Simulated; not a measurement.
# Charge state 0 of Sn_Si in SiC (F-43m)

Aim: the structure, spin and electronic states of Sn_Si in SiC (F-43m) with charge 0. The model is a cell of 54 host atoms with 1 Si taken out and 1 Sn put in.

Calculated with an electronic-structure code; plane-wave PAW DFT, r2SCAN; relaxation and single points of a defect supercell.

### 1. The structure

The cell holds 54 atoms: 26 Si, 27 C and 1 Sn. Cell: a = 9.242 Å, b = 9.242 Å, c = 9.242 Å, α = 60.0°, β = 60.0°, γ = 60.0°. It derives from SiC (space group F-43m). Nearest the centre at fractional (0.333, 0.667, 0.667): Sn35 at 0.00 Å, C30 at 1.89 Å, C34 at 1.89 Å, C36 at 1.89 Å, C18 at 1.89 Å, Si25 at 3.08 Å, Si23 at 3.08 Å, Si13 at 3.08 Å.

Known beforehand: the electronic dielectric constant, 7.06, and the static one, 10.43, computed on the host (DFPT, PBEsol, on the r2SCAN cell), and a cell off the functional's own equilibrium shifts the ionic part.

The cell's shortest repeat is 9.2 Å.

### 2. Geometry, r2SCAN

Each atom starts 0.05 Å or so off its site in a random direction: a symmetric start keeps its symmetry, and would miss off-centre moves and Jahn–Teller distortions. Forces are taken on a 2×2×2 shifted mesh.

Input file q0.relax/input.yaml:

```yaml
crystal:
  lattice:
    - [0.0, 6.53488873, 6.53488873]
    - [6.53488873, 0.0, 6.53488873]
    - [6.53488873, 6.53488873, 0.0]
  atoms:
    - { symbol: Si, position: [0.0, 0.0, 0.0] }
    - { symbol: C, position: [0.08333333, 0.08333333, 0.08333333] }
    - { symbol: Si, position: [0.0, 0.0, 0.33333333] }
    - { symbol: C, position: [0.08333333, 0.08333333, 0.41666667] }
    - { symbol: Si, position: [0.0, 0.0, 0.66666667] }
    - { symbol: C, position: [0.08333333, 0.08333333, 0.75] }
    - { symbol: Si, position: [0.0, 0.33333333, 0.0] }
    - { symbol: C, position: [0.08333333, 0.41666667, 0.08333333] }
    - { symbol: Si, position: [0.0, 0.33333333, 0.33333333] }
    - { symbol: C, position: [0.08333333, 0.41666667, 0.41666667] }
    - { symbol: Si, position: [0.0, 0.33333333, 0.66666667] }
    - { symbol: C, position: [0.08333333, 0.41666667, 0.75] }
    - { symbol: Si, position: [0.0, 0.66666667, 0.0] }
    - { symbol: C, position: [0.08333333, 0.75, 0.08333333] }
    - { symbol: Si, position: [0.0, 0.66666667, 0.33333333] }
    - { symbol: C, position: [0.08333333, 0.75, 0.41666667] }
    - { symbol: Si, position: [0.0, 0.66666667, 0.66666667] }
    - { symbol: C, position: [0.08333333, 0.75, 0.75] }
    - { symbol: Si, position: [0.33333333, 0.0, 0.0] }
    - { symbol: C, position: [0.41666667, 0.08333333, 0.08333333] }
    - { symbol: Si, position: [0.33333333, 0.0, 0.33333333] }
    - { symbol: C, position: [0.41666667, 0.08333333, 0.41666667] }
    - { symbol: Si, position: [0.33333333, 0.0, 0.66666667] }
    - { symbol: C, position: [0.41666667, 0.08333333, 0.75] }
    - { symbol: Si, position: [0.33333333, 0.33333333, 0.0] }
    - { symbol: C, position: [0.41666667, 0.41666667, 0.08333333] }
    - { symbol: Si, position: [0.33333333, 0.33333333, 0.33333333] }
    - { symbol: C, position: [0.41666667, 0.41666667, 0.41666667] }
    - { symbol: Si, position: [0.33333333, 0.33333333, 0.66666667] }
    - { symbol: C, position: [0.41666667, 0.41666667, 0.75] }
    - { symbol: Si, position: [0.33333333, 0.66666667, 0.0] }
    - { symbol: C, position: [0.41666667, 0.75, 0.08333333] }
    - { symbol: Si, position: [0.33333333, 0.66666667, 0.33333333] }
    - { symbol: C, position: [0.41666667, 0.75, 0.41666667] }
    - { symbol: Sn, position: [0.33333333, 0.66666667, 0.66666667] }
    - { symbol: C, position: [0.41666667, 0.75, 0.75] }
    - { symbol: Si, position: [0.66666667, 0.0, 0.0] }
    - { symbol: C, position: [0.75, 0.08333333, 0.08333333] }
    - { symbol: Si, position: [0.66666667, 0.0, 0.33333333] }
    - { symbol: C, position: [0.75, 0.08333333, 0.41666667] }
    - { symbol: Si, position: [0.66666667, 0.0, 0.66666667] }
    - { symbol: C, position: [0.75, 0.08333333, 0.75] }
    - { symbol: Si, position: [0.66666667, 0.33333333, 0.0] }
    - { symbol: C, position: [0.75, 0.41666667, 0.08333333] }
    - { symbol: Si, position: [0.66666667, 0.33333333, 0.33333333] }
    - { symbol: C, position: [0.75, 0.41666667, 0.41666667] }
    - { symbol: Si, position: [0.66666667, 0.33333333, 0.66666667] }
    - { symbol: C, position: [0.75, 0.41666667, 0.75] }
    - { symbol: Si, position: [0.66666667, 0.66666667, 0.0] }
    - { symbol: C, position: [0.75, 0.75, 0.08333333] }
    - { symbol: Si, position: [0.66666667, 0.66666667, 0.33333333] }
    - { symbol: C, position: [0.75, 0.75, 0.41666667] }
    - { symbol: Si, position: [0.66666667, 0.66666667, 0.66666667] }
    - { symbol: C, position: [0.75, 0.75, 0.75] }
  host:
    repeats: [3, 3, 3]
    atoms:
      - { symbol: Si, position: [0.0, 0.0, 0.0] }
      - { symbol: C, position: [0.25, 0.25, 0.25] }
basis:
  ecutwfc: 500
  xc_grid: 2
hamiltonian:
  xc: r2scan
  pseudopotentials: { kind: paw, paw: { folder: soft_1 } }
kpoints:
  mp_grid: { grid: [2, 2, 2], shift: [0.5, 0.5, 0.5] }
scf:
  occupations: { method: fixed }
  max_iter: 80
output:
  forces: true
  charged_corrections:
    epsilon: 7.06
    static_epsilon: 10.43
    defect_position: [0.333333, 0.666667, 0.666667]
relax:
  f_tol: 0.02
  max_steps: 80
  random_displacement: { amplitude: 0.05, seed: 3201 }
checkpoint:
  write: "../q0.relax.run"
  compress: false
  write_wavefunctions: true
  write_every: 100000
```

Run with:

```bash
$ dft run input.yaml --threads 4 --pin off --max-ram 7536MiB --backend cpu --events-out ev --progress --plain --runs-dir out
```

Numbers of over 12 decimals in the logs are rounded to 6 here.

What it wrote:

```text
[... repeated set-up lines and file paths are left out, and long positions are rounded to six places ...]
Engine: dft, aarch64-unknown-linux-gnu
Pseudopotentials: kind: paw
Pseudopotential: Si, paw, valence charge 4, recommended cutoff 500 eV (meta_gga), soft_1/Si.paw
Pseudopotential: C, paw, valence charge 4, recommended cutoff 500 eV (meta_gga), soft_1/C.paw
Pseudopotential: Sn, paw, valence charge 14, recommended cutoff 500 eV (meta_gga), soft_1/Sn.paw
Functional definition: r2SCAN
  parameter k0 = 0.174
  parameter k1 = 0.065
  parameter a1 = 4.9479
  exchange = r2scan_x(k0 = k0, k1 = k1, a1 = a1)
  correlation = r2scan_c
Crystal: 54 atoms, lattice volume = 558.142 Å³
Basis set: ecut = 500 eV, 14163 PW (Γ), exchange–correlation on 144×144×144 points (8 copies of the dense FFT grid, shifted against one another)
Bands: 167, of which v1, the nominal top of the filled ones, is band 113 counted from 1 (112 counted from 0)
Symmetry: 1 space group operations
k-points: 4 of 8 (time reversal used)
Non-local potential: Si, projectors of the file, l = 0: 2, l = 1: 2, l = 2: 1
Non-local potential: C, projectors of the file, l = 0: 2, l = 1: 2, l = 2: 1
Non-local potential: Sn, projectors of the file, l = 0: 2, l = 1: 2, l = 2: 2, l = 3: 1
PAW form: soft (Blöchl's): semilocal exchange-correlation on the pseudo side does not see the compensation charge
PAW frozen core: Si, regenerated for the run's functional (the file was generated under x = pbe(κ = 0.804, μ = 0.219515), c = pbe(β = 0.066725))
PAW frozen core: C, regenerated for the run's functional (the file was generated under x = pbe(κ = 0.804, μ = 0.219515), c = pbe(β = 0.066725))
PAW frozen core: Sn, regenerated for the run's functional (the file was generated under x = pbe(κ = 0.804, μ = 0.219515), c = pbe(β = 0.066725))
PAW one-centre angular grid: Si, 302 points (default); XC on 160 Gauss nodes
PAW one-centre angular grid: C, 302 points (default); XC on 219 of its mesh's 2255 points in the sphere
PAW one-centre angular grid: Sn, 590 points (default); XC on 160 Gauss nodes
Initial density: superposition of atomic densities (chi_scale 0.1, normalization cell, long waves kept (reshape's long-wave potential 0.06 eV rms))
Initial wavefunctions: pseudopotential atomic-orbital guess
Functional: x = r2scan, c = r2scan; τ floored in thin density (d = 2e-4 eV/Å³)
SCF iter   1: F=—  HF=-29489.004831 eV  |F-HF|=—  |Δ(HF+E_count)|=         —  Δρ=1.35e-1  dr2=1.26e2  dr2_τ=1.45e1  ethr=3.10e-3  ⟨swp⟩=5.0  Hψ=2319  notcnv=0  defer=204
preconditioner: auto → Resta (q_TF=auto, 2.347 Å⁻¹)  ε∞=3.7  [insulator: Δε(μ)=3.664 eV  Ē_g=14.271 eV  n_scr=112 (ndim 8)  ℏωp=23.6 eV  f_vac=0.000  ε∞_Penn≈3.7]
SCF iter   2: F=—  HF=-29457.174764 eV  |F-HF|=—  |Δ(HF+E_count)|=    3.18e1  Δρ=4.96e-2  dr2=1.30e1  dr2_τ=1.44e0  ethr=3.10e-3  ⟨swp⟩=4.0  Hψ=1693  notcnv=0  defer=195
SCF iter   3: F=—  HF=-29457.946111 eV  |F-HF|=—  |Δ(HF+E_count)|=   7.71e-1  Δρ=1.88e-2  dr2=1.30e0  dr2_τ=4.48e-2  ethr=3.10e-3  ⟨swp⟩=2.0  Hψ=897  notcnv=0  defer=204
SCF iter   4: F=—  HF=-29458.207373 eV  |F-HF|=—  |Δ(HF+E_count)|=   2.61e-1  Δρ=1.83e-3  dr2=1.35e-2  dr2_τ=1.58e-3  ethr=5.75e-4  ⟨swp⟩=3.0  Hψ=923  notcnv=0  defer=204
SCF iter   5: F=—  HF=-29458.207958 eV  |F-HF|=—  |Δ(HF+E_count)|=   5.85e-4  Δρ=3.84e-4  dr2=8.41e-4  dr2_τ=9.76e-5  ethr=5.98e-6  ⟨swp⟩=2.0  Hψ=939  notcnv=0  defer=208
SCF iter   6: F=—  HF=-29458.207833 eV  |F-HF|=—  |Δ(HF+E_count)|=   1.25e-4  Δρ=1.15e-4  dr2=7.95e-5  dr2_τ=8.46e-6  ethr=3.72e-7  ⟨swp⟩=2.0  Hψ=1120  notcnv=0  defer=208
SCF iter   7: F=-29458.207830 eV  HF=-29458.207830 eV  |F-HF|=2.05e-7  |Δ(HF+E_count)|=   3.55e-6  Δρ=2.74e-5  dr2=3.18e-6  dr2_τ=2.26e-7  ethr=4.42e-9  ⟨swp⟩=5.0  Hψ=2312  notcnv=0
SCF 1 converged in 7 iterations: F = -29458.207830 eV  dr2 = 3.18e-6
  greatest PAW one-centre occupation: 0.991 electrons in one spin orbital (limit 2), on the Sn atom at site 34 (counted from 0), in its partial waves of l = 2
relax step   1: F+E_penalty+E_count = -29458.20782986 eV  Δ(F+E_penalty+E_count) = +0.000e0 eV  max|allowed force component| = 5.301e0 eV/Å  Δτ_max = 0.0000 Å  (7 SCF iters, dr2 threshold 1.00e-5 eV, accepted)
[... the SCF cycles and remarks between the steps are left out from here to the last step ...]
relax step   2: F+E_penalty+E_count = -29461.73618982 eV  Δ(F+E_penalty+E_count) = -3.528e0 eV  max|allowed force component| = 1.137e0 eV/Å  Δτ_max = 0.1727 Å  (6 SCF iters, dr2 threshold 1.00e-4 eV, accepted)
relax step   3: F+E_penalty+E_count = -29462.29285686 eV  Δ(F+E_penalty+E_count) = -5.567e-1 eV  max|allowed force component| = 7.572e-2 eV/Å  Δτ_max = 0.0442 Å  (5 SCF iters, dr2 threshold 8.08e-5 eV, accepted)
SCF iter   1: F=—  HF=-29462.294775 eV  |F-HF|=—  |Δ(HF+E_count)|=         —  Δρ=2.94e-4  dr2=6.77e-4  dr2_τ=2.99e-4  ethr=4.53e-6  ⟨swp⟩=5.0  Hψ=1236  notcnv=0  defer=207
SCF iter   2: F=—  HF=-29462.294730 eV  |F-HF|=—  |Δ(HF+E_count)|=   4.52e-5  Δρ=1.60e-4  dr2=1.65e-4  dr2_τ=1.50e-6  ethr=3.00e-7  ⟨swp⟩=3.0  Hψ=1100  notcnv=0  defer=207
SCF iter   3: F=—  HF=-29462.294706 eV  |F-HF|=—  |Δ(HF+E_count)|=   2.43e-5  Δρ=2.98e-5  dr2=4.88e-6  dr2_τ=3.52e-7  ethr=7.29e-8  ⟨swp⟩=2.0  Hψ=772  notcnv=0  defer=207
SCF iter   4: F=—  HF=-29462.294487 eV  |F-HF|=—  |Δ(HF+E_count)|=   2.18e-4  Δρ=8.53e-6  dr2=4.02e-7  dr2_τ=4.95e-8  ethr=2.16e-9  ⟨swp⟩=2.0  Hψ=892  notcnv=0  defer=195
SCF iter   5: F=-29462.294487 eV  HF=-29462.294487 eV  |F-HF|=5.53e-9  |Δ(HF+E_count)|=   6.83e-8  Δρ=2.30e-6  dr2=3.05e-8  dr2_τ=4.63e-9  ethr=4.42e-11  ⟨swp⟩=5.0  Hψ=2344  notcnv=0
SCF 4 converged in 5 iterations: F = -29462.294487 eV  dr2 = 3.05e-8
relax step   4: F+E_penalty+E_count = -29462.29448749 eV  Δ(F+E_penalty+E_count) = -1.631e-3 eV  max|allowed force component| = 8.791e-3 eV/Å  Δτ_max = 0.0032 Å  (5 SCF iters, accepted)
NSCF: frozen V_eff on 4 k-points
the band table was solved once a step of the walk had ended and its energy, with any forces and stress, was formed, with the checks that follow a solve (3887 applications of the Hamiltonian). They found nothing against the state; [...]
iter 1 solved again at ethr=1.35e-11 eV; its pass at ethr=3.10e-3 eV (dr2=3.06e-8 eV) is discarded
SCF iter   1: F=—  HF=-29462.294487 eV  |F-HF|=—  |Δ(HF+E_count)|=         —  Δρ=2.30e-6  dr2=3.06e-8  dr2_τ=4.63e-9  ethr=1.35e-11  ⟨swp⟩=1.0  Hψ=1868  notcnv=0
SCF iter   2: F=-29462.294487 eV  HF=-29462.294487 eV  |F-HF|=2.99e-9  |Δ(HF+E_count)|=   1.55e-9  Δρ=1.14e-6  dr2=6.25e-9  dr2_τ=3.38e-10  ethr=1.35e-11  ⟨swp⟩=4.0  Hψ=1635  notcnv=0
SCF 5 converged in 2 iterations: F = -29462.294487 eV  dr2 = 6.25e-9
NSCF: frozen V_eff on 4 k-points
the band table was solved once a step of the walk had ended and its energy, with any forces and stress, was formed, with the checks that follow a solve (2480 applications of the Hamiltonian). They found nothing against the state; [...]
SCF converged after 2 iterations
Free energy (F): -29462.294487 eV
Harris-Foulkes:  -29462.294487 eV  (|F-HF|=2.99e-9)
Internal energy: -29462.294487 eV  (E = F + TS)
E sigma→0 (E₀):  -29462.294487 eV
Fermi energy:    9.678014 eV
--- Per-component energies (eV) ---
  E_band       = 644.076604
  E_kinetic    = 3756.067909
  E_local      = -3921.263557  (includes V_loc(G=0)·N_el)
  E_nonlocal   = 1315.506200
  E_hartree    = 1577.307821
  E_xc         = -2806.795063
  E_vxc        = -3221.927236  (∫ρ·V_xc dr)
  E_paw        = -20618.117501  (= ΣΔE_a)
  E_vpaw       = -590.159529  (= ΣTr[D̂ρ^β])
  E_aug_tail   = 0.000484  (compensation charges beyond the density's cutoff)
  E_vtau       = 151.236090  (kinetic-family band-sum trace: ∫τ·v_τ [+ j·A + Jᵃ·Aᵃ] dr)
  E_ewald      = -8763.079945
  E_core_change = -1.920834  (= ΣΔE_core)
  E_smearing   = -0.000000  (= −TS)
  E_closure    = 0.000000  (closes the sum)
  Σ components = -29462.294487   (vs F -29462.294487, Δ=0.00e0)
--- Forces (eV/Å), atoms counted from 1 ---
  atom   1  Si    -0.00324183    -0.00094713    -0.00060380
  atom   2  C      0.00090118     0.00240770     0.00188283
  [... 2 atoms left out ...]
  atom   5  Si     0.00006652    -0.00188485    -0.00143982
  [... 7 atoms left out ...]
  atom  13  Si     0.00076059    -0.00198055    -0.00120451
  [... 4 atoms left out ...]
  atom  18  C     -0.00591952    -0.00097755    -0.00259791
  [... 4 atoms left out ...]
  atom  23  Si     0.00022766     0.00132110     0.00166894
  [... 6 atoms left out ...]
  atom  30  C      0.00116825    -0.00781169     0.00015577
  atom  31  Si     0.00067864     0.00118158     0.00162122
  [... 2 atoms left out ...]
  atom  34  C     -0.00075148     0.00030338    -0.00872048
  atom  35  Sn     0.00061519     0.00120667     0.00029436
  atom  36  C      0.00269369     0.00378716     0.00531794
  [... 16 atoms left out ...]
  atom  53  Si    -0.00127608    -0.00181642     0.00066256
  [... 1 atom left out ...]
  max |Σ_I F_I| component: 3.69e-3 eV/Å
--- Band table (eV) ---
  k-point 0: bands = ["-11.5196", "-11.5187", "-11.5186", "-11.3230", [... 159 left out ...] "18.3199", "18.3200", "18.6279", "18.7936"]
  k-point 1: bands = ["-11.5195", "-11.5187", "-11.5186", "-11.3230", [... 159 left out ...] "18.2837", "18.3351", "18.3444", "18.5774"]
  [... further k-points left out ...]
--- Relaxed structure (4 steps of the walk, 4 accepted, 0 SCFs on fresh bases) ---
  F+E_penalty+E_count = -29462.29448749 eV   max|allowed force component| = 8.791e-3 eV/Å
  atoms:
    - { symbol: Si, position: [0.000254, -0.001380, 0.000747] }
    - { symbol: C, position: [0.083638, 0.081962, 0.084092] }
    [... 2 atoms left out ...]
    - { symbol: Si, position: [-0.003735, 0.001146, 0.668164] }
    [... 7 atoms left out ...]
    - { symbol: Si, position: [-0.003743, 0.666035, 0.003277] }
    [... 4 atoms left out ...]
    - { symbol: C, position: [0.059271, 0.756736, 0.758860] }
    [... 4 atoms left out ...]
    - { symbol: Si, position: [0.334286, 0.001166, 0.668157] }
    [... 6 atoms left out ...]
    - { symbol: C, position: [0.425036, 0.390948, 0.758877] }
    - { symbol: Si, position: [0.334281, 0.666016, 0.003321] }
    [... 2 atoms left out ...]
    - { symbol: C, position: [0.425026, 0.756753, 0.393095] }
    - { symbol: Sn, position: [0.333615, 0.665306, 0.667447] }
    - { symbol: C, position: [0.425061, 0.756782, 0.758944] }
    [... 16 atoms left out ...]
    - { symbol: Si, position: [0.669450, 0.666010, 0.668172] }
    [... 1 atom left out ...]
```

Wall time 1.9 min (4 threads of Arm Neoverse V1, shared host); peak memory 2.9 GiB; 7.6 min of CPU time.

The steps of the relaxation:

| step | energy less that of the first step (eV) | largest force component (eV/Å) |
| --- | --- | --- |
| 1 | 0.0000 | 5.3008 |
| 2 | -3.5284 | 1.1367 |
| 3 | -4.0850 | 0.0757 |
| 4 | -4.0867 | 0.0088 |

The atoms that moved most (Å, from the sites as typed, ahead of the random displacement, the mean shift of all atoms taken out):

| atom | dx | dy | dz | length |
| --- | --- | --- | --- | --- |
| C36 | 0.107 | 0.107 | 0.106 | 0.185 |
| C30 | -0.106 | 0.106 | -0.106 | 0.184 |
| C34 | -0.106 | -0.106 | 0.106 | 0.184 |
| C18 | 0.106 | -0.106 | -0.106 | 0.183 |
| Si47 | -0.021 | 0.021 | -0.010 | 0.032 |
| Si21 | -0.010 | -0.021 | 0.021 | 0.032 |
| Si25 | -0.010 | 0.021 | -0.021 | 0.032 |
| Si13 | 0.021 | -0.010 | -0.021 | 0.032 |

The largest force component ends at 0.0088 eV/Å, within the tolerance of 0.02 eV/Å. The energy fell by 4.09 eV, counted from the randomly displaced start.

Neighbours of Sn35 at the end:

| atom | distance (Å) |
| --- | --- |
| C18 | 2.070 |
| C34 | 2.070 |
| C30 | 2.070 |
| C36 | 2.071 |
| Si53 | 3.110 |
| Si23 | 3.110 |
| Si31 | 3.110 |
| Si51 | 3.111 |
| Si47 | 3.111 |
| Si25 | 3.111 |
| Si13 | 3.111 |
| Si5 | 3.111 |
| Si21 | 3.111 |
| Si33 | 3.111 |
| Si29 | 3.111 |
| Si17 | 3.111 |

(Part 1 of 2 ends here.)

[Logs are printed without paths, hosts, clocks, repeated set-up lines and the standing remarks that a program may print on its own settings, such as how far it seeks lower states.]

[Hosts, paths, dates, database ids (printed as entryN), source tags and the programs' standing remarks are cut or masked in the printed files.]

[A defect's name tells the site on which it was built; relaxed atoms can leave that site.]

[For some hosts the program warned that the k-mesh of the response run may be too coarse for force constants and the static dielectric constant; such warnings are not shown here.]
